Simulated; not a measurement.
# C_i (6-fold void) in C (Fd-3m), charge +2, part 2 of 2

One charge state (+2) of a self-interstitial in C (Fd-3m), run in a cell of 128 host atoms with 1 C put in.

Plane-wave PAW DFT, PBEsol; relaxation and single points of a defect supercell at fixed charge in a uniform background.

So far. Step 2 (Relaxation, PBEsol): Among the bonds that opened: C77–C78 1.54 to 2.18 Å; C77–C70 1.54 to 2.19 Å.

## 3. Single point

Level of this step: plane-wave PAW DFT, PBEsol; single point of a charged defect supercell on the structure relaxed with PBEsol.

The relaxed structure is kept and the sampling changed to a 2×2×2 shifted mesh. This run also reports how far each state near the gap is spread, and the spin density at the nuclei.

The sampling is now a 2×2×2 shifted mesh.

The input, qp2_M2.point/input.yaml:

```yaml
crystal:
  checkpoint: "../qp2_M2.relax.run"
  host: checkpoint
total_charge: 2
basis:
  ecutwfc: 420
  xc_grid: 2
hamiltonian:
  xc: pbesol
kpoints:
  mp_grid: { grid: [2, 2, 2], shift: [0.5, 0.5, 0.5] }
magnetization:
  spin_polarized: true
  initial_magnetization: 2
  spin_locking: { lock_magnetization: hard }
scf:
  occupations: { method: fermi_dirac, width: 0.01 }
  max_iter: 60
output:
  forces: true
  eigenvalues: true
  charged_corrections:
    epsilon: 5.87
    static_epsilon: 5.87
    defect_position: [0.53125, 0.15625, 0.65625]
  eigenstates: { localisation: true }
  populations: true
  efg: {}
checkpoint:
  read: "../qp2_M2.relax.run"
  write: "../qp2_M2.point.run"
  compress: false
  write_wavefunctions: false
  write_every: 100000
```

On the command line:

```
$ dft run input.yaml --threads 8 --pin off --max-ram 22609MiB --backend cpu --events-out ev --progress --plain --runs-dir out
```

Numbers of over 12 decimals in the logs are rounded to 6 here.

The program printed:

```text
[...]
crystal.checkpoint: the structure is that of <dir>, a `relax` run, at its step 14: its result, under pbesol at a charge of 2 e; 129 atoms read, 0 with a starting moment; crystal.structure_sha256 for this input is
[...]
Crystal: 129 atoms, lattice volume = 718.125 Å³
Basis set: ecut = 420 eV, 14163 PW (Γ), exchange–correlation on 144×144×144 points (8 copies of the dense FFT grid, shifted against one another)
Bands: 387, of which v1, the nominal top of the filled ones, is band 257 counted from 1 (256 counted from 0)
Symmetry: 1 space group operations
[...]
k-points: 4 of 8 (time reversal used)
[...]
Starting moments: Σ|m| = 2 μB on 129 of 129 sites; this step starts from the density that it was given
[...]
SCF iter   9: F=-31836.596235 eV  HF=-31836.596235 eV  |F-HF|=1.44e-9  |Δ(HF+E_count)|=   3.26e-9  Δρ=5.41e-7 (↑5.41e-7 ↓1.18e-7)  dr2=2.35e-9  dr2_m=5.18e-10  M=2.000 μB ∫|m|=2.039 μB  ethr=1.26e-11  ⟨swp⟩=3.0  Hψ=6118  notcnv=0
SCF 1 converged in 9 iterations: F = -31836.596235 eV  dr2 = 2.35e-9
[...]
SCF converged after 9 iterations
Stability checked in part: among states of this total moment the steps that led to this state did not find it unstable. No probe was made; neither looks for a lower state of another moment (fixed_total_moment; see scf.lower_state_search)
Magnetization: 2.0000 μB (258.0000 up, 256.0000 down)
Absolute magnetization: 2.0394 μB (∫|ρ↑−ρ↓|, with the PAW one-centre terms)
[...]
Per-site moments (μB) at R_I (Å): [(0.00638793, 0.633056), (0.00555874, 0.633056), (0.00457146, 0.634168), [... 126 left out ...]
Free energy (F): -31836.596235 eV
[...]
Internal energy: -31836.594864 eV  (E = F + TS)
E sigma→0 (E₀):  -31836.595549 eV
Entropy (-TS):   -0.001371 eV (-0.011 meV/atom)
Fermi energy:    13.652512 (↑ 14.380513, ↓ 13.077158) eV
[...]
--- Forces (eV/Å), atoms counted from 1 ---
  atom   1  C      0.01265577     0.13056094    -0.05083357
  atom   2  C     -0.01845285    -0.11006588     0.02903682
  [... 37 atoms left out ...]
  atom  40  C      0.02791194    -0.12304027     0.02761996
  [... 6 atoms left out ...]
  atom  47  C     -0.01793115     0.06983945    -0.02316617
  atom  48  C     -0.01800602    -0.09689283     0.03273213
  [... 21 atoms left out ...]
  atom  70  C     -0.18348855    -0.06550355    -0.02891896
  atom  71  C      0.09716712     0.06453967    -0.04837107
  atom  72  C      0.00434842    -0.10185656     0.06267694
  [... 4 atoms left out ...]
  atom  77  C     -0.02840131     0.26093395     0.03962035
  atom  78  C     -0.02145417     0.08291531     0.08549486
  atom  79  C      0.00196102     0.06528309    -0.04155711
  [... 49 atoms left out ...]
  atom 129  C      0.12483572    -0.17320424     0.10244684
  max |Σ_I F_I| component: 3.16e-5 eV/Å
--- PAW observables at the nuclei: V_zz in 10²¹ V/m², potentials from the cell's mean, atoms counted from 1 ---
  [... 78 lines on atoms farther from the defect left out ...]
  atom  40  C  V_zz =    -0.398081   η = 0.9632   by run symmetry: allowed
            electrostatic potential = -419.101464 V   contact ρ = 859.132576 e/Å³   contact ρ_s (e/Å³): all electrons -0.003012, valence +0.003357
  [... 12 lines on atoms farther from the defect left out ...]
  atom  47  C  V_zz =    +0.726602   η = 0.1795   by run symmetry: allowed
[...]
atom  48  C  V_zz =    +0.306424   η = 0.6751   by run symmetry: allowed
[...]
atom  70  C  V_zz =    -0.798499   η = 0.4020   by run symmetry: allowed
[...]
atom  71  C  V_zz =    +0.757398   η = 0.4603   by run symmetry: allowed
[...]
atom  72  C  V_zz =    -0.460064   η = 0.8957   by run symmetry: allowed
[...]
atom  77  C  V_zz =    +4.993791   η = 0.6552   by run symmetry: allowed
[...]
atom  78  C  V_zz =    -0.827583   η = 0.4261   by run symmetry: allowed
[...]
atom  79  C  V_zz =    -0.629233   η = 0.0985   by run symmetry: allowed
[...]
atom 129  C  V_zz =    +4.925915   η = 0.6548   by run symmetry: allowed
[...]
--- Charged-cell corrections in eV (Makov–Payne, q = +2.000 e, ε = 5.870) ---
[...]
E_corr1          = +1.582401  (monopole, q²α_M/2εL)
[...]
--- Band table (eV; the first three rows and the last of 8) ---
[...]
[... further k-points left out ...]
--- Löwdin populations: 129 sites ---
  site symbol       q [e]    m [muB]
     0      C      3.9735     0.0097
     1      C      3.9741     0.0085
  [... 37 atoms left out ...]
    39      C      3.9788     0.0058
  [... 6 atoms left out ...]
    46      C      3.9903     0.0080
    47      C      3.9779     0.0083
  [... 21 atoms left out ...]
    69      C      3.9626     0.0126
    70      C      3.9557     0.0090
    71      C      3.9822     0.0093
  [... 4 atoms left out ...]
    76      C      3.8393     0.3669
    77      C      3.9608     0.0129
    78      C      3.9620     0.0342
  [... 49 atoms left out ...]
   128      C      3.8412     0.3779
  spilling = 0.003345 (of n_electrons = 514.000000)
```

Elapsed: 2.9 min, on 8 threads of Arm Neoverse V2, shared host; peak memory 9.3 GiB; 19 min of CPU time.

Under PBEsol at a 2×2×2 shifted mesh the largest force component on this structure is 0.26 eV/Å, so it isn't at rest in these settings.

From eigenstates.tsv, first k-point; energies on the run's zero. The participation number counts the atoms that a state is spread over, of 129; bands count from 0.

```tsv
spin	band	energy (eV)	occupation	participation	largest share on	share
down	249	12.020	1.00	107.0	C126	0.02
down	250	12.029	1.00	109.1	C19	0.02
down	251	12.148	1.00	114.6	C78	0.02
down	252	12.270	1.00	121.7	C17	0.01
down	253	12.449	1.00	125.4	C2	0.01
down	254	12.806	1.00	123.7	C26	0.01
down	255	13.282	0.00	123.2	C32	0.01
down	256	13.481	0.00	125.5	C18	0.01
down	257	14.826	0.00	6.9	C77	0.27
down	258	15.230	0.00	7.0	C129	0.27
down	259	17.973	0.00	112.4	C77	0.02
up	252	12.240	1.00	121.1	C17	0.01
up	253	12.416	1.00	125.0	C2	0.01
up	254	12.782	1.00	122.5	C77	0.01
up	255	13.235	1.00	118.5	C129	0.02
up	256	13.441	1.00	125.3	C18	0.01
up	257	14.047	1.00	7.8	C77	0.24
up	258	14.546	0.00	7.3	C129	0.25
up	259	17.936	0.00	98.5	C77	0.03
up	260	17.987	0.00	111.9	C78	0.02
up	261	18.176	0.00	121.6	C47	0.01
up	262	18.203	0.00	120.3	C9	0.01
```

Under PBEsol at the first k-point of a 2×2×2 shifted mesh, the highest filled state is spin up, spread over 8 of 129 atoms, and the lowest empty one, 0.76 eV below it, is spin down, spread over 123 of 129 atoms.

Valence electrons by atom (Löwdin), nearest atoms first, with the excess over far atoms of the same element, which can also hold differences between inequivalent host sites (the log counts sites from 0):

```tsv
atom	distance from the centre (Å)	electrons	excess
C129	0.92	3.841	-0.132
C78	1.47	3.961	-0.013
C70	1.51	3.963	-0.011
C71	1.53	3.956	-0.018
C72	1.55	3.982	0.009
C79	1.57	3.962	-0.011
C77	2.06	3.839	-0.134
C40	2.28	3.979	0.005
```

The largest moments in the atoms' spheres: C129 0.13, C77 0.13, C75 0.02, C101 0.02, C79 0.02, C53 0.02 μB.

Isotropic hyperfine couplings from the contact spin densities (Fermi contact term with core polarisation, no dipolar part), the largest:

```tsv
atom	isotope	distance from the centre (Å)	contact spin density (e/Å³)	A (MHz)
C79	13C	1.57	0.137	11.4
C101	13C	2.39	0.133	11.1
C75	13C	3.95	0.133	11.0
C53	13C	3.52	0.130	10.8
C46	13C	2.51	0.122	10.1
C76	13C	3.10	0.114	9.5
C70	13C	1.51	0.113	9.4
C78	13C	1.47	0.111	9.3
C129	13C	0.92	0.106	8.9
C77	13C	2.06	0.0994	8.3
```

From the caveats of place-levels on the PBEsol run of this state at a 2×2×2 shifted mesh, each cut to its opening words:

- charge +2 (2 μB): it parts from the run at its places by a charge that spreads by about 1.8 Å along one vector (1.4 Å or more is wide), by its potential at epsilon 5.87, taken [...]
- charge +2 (2 μB): its moments are held at its close (magnetization.spin_locking), by a field of 0.575 eV a Bohr magneton, and its energy and levels are of the state that this [...]

## 4. Results

```yaml
charge: +2
total_moment: 2.00 μB, locked in the input
energy_over_the_lowest_state_of_this_charge_uncorrected: 0.78 eV
energy_gained_in_the_first_finished_relaxation_of_this_state_as_set_up: 14.47 eV, from the start as set up
largest_displacement_from_the_places_given_at_the_start: 0.92 Å
neighbours_of_c129: C 1.29, C 1.40, C 1.41, C 2.17, C 2.18, C 2.18, C 2.18, C 2.21, C 2.22 Å
highest_filled_state_at_the_first_k_point: spin up, spread over 8 of 129 atoms
lowest_empty_state_at_the_first_k_point: 0.76 eV below it, spin down, spread over 123 of 129 atoms
```

**Reading.** At charge +2 the cell relaxes by 14.47 eV from its start (a figure that depends in part on that start) in its first finished relaxation; after the last one (PBEsol) atoms stand up to 0.92 Å from the places given at the start; at the first k-point the highest filled state is spread over 8 of 129 atoms and the lowest empty one lies 0.76 eV below it. place-levels (PBEsol) holds charge +2 at 0 μB (lowest) and 2 μB (0.44 eV over the lowest), and puts (+2/+1) at 0.00 eV (with band filling) above the valence top, with a gap of 4.02 eV. Another run of this charge, with another spin or start, lies 0.78 eV lower under PBEsol at a 2×2×2 shifted mesh, so this is not the ground state. The energy fell by 14.468 eV from the randomly displaced start; against the sites as typed, C129 ends farthest off, by 0.92 Å. C129 ends 0.92 Å from where it was put, so the defect's name tells the start alone. Under PBEsol the spin or a carrier reads as spread out; as far as it is, those hyperfine couplings shrink as the cell grows and aren't those of a centre alone. What this leaves open: PBEsol makes the gap too small and tends to spread out bound carriers; force components of up to 0.26 eV/Å remain in a run at the final settings.

[Logs are printed without paths, hosts, clocks, repeated set-up lines and the standing remarks that a program may print on its own settings, such as how far it seeks lower states.]

[Hosts, paths, dates, database ids (printed as entryN), source tags and the programs' standing remarks are cut or masked in the printed files.]

[A defect's name tells the site on which it was built; relaxed atoms can leave that site.]

[For some hosts the program warned that the k-mesh of the response run may be too coarse for force constants and the static dielectric constant; such warnings are not shown here.]
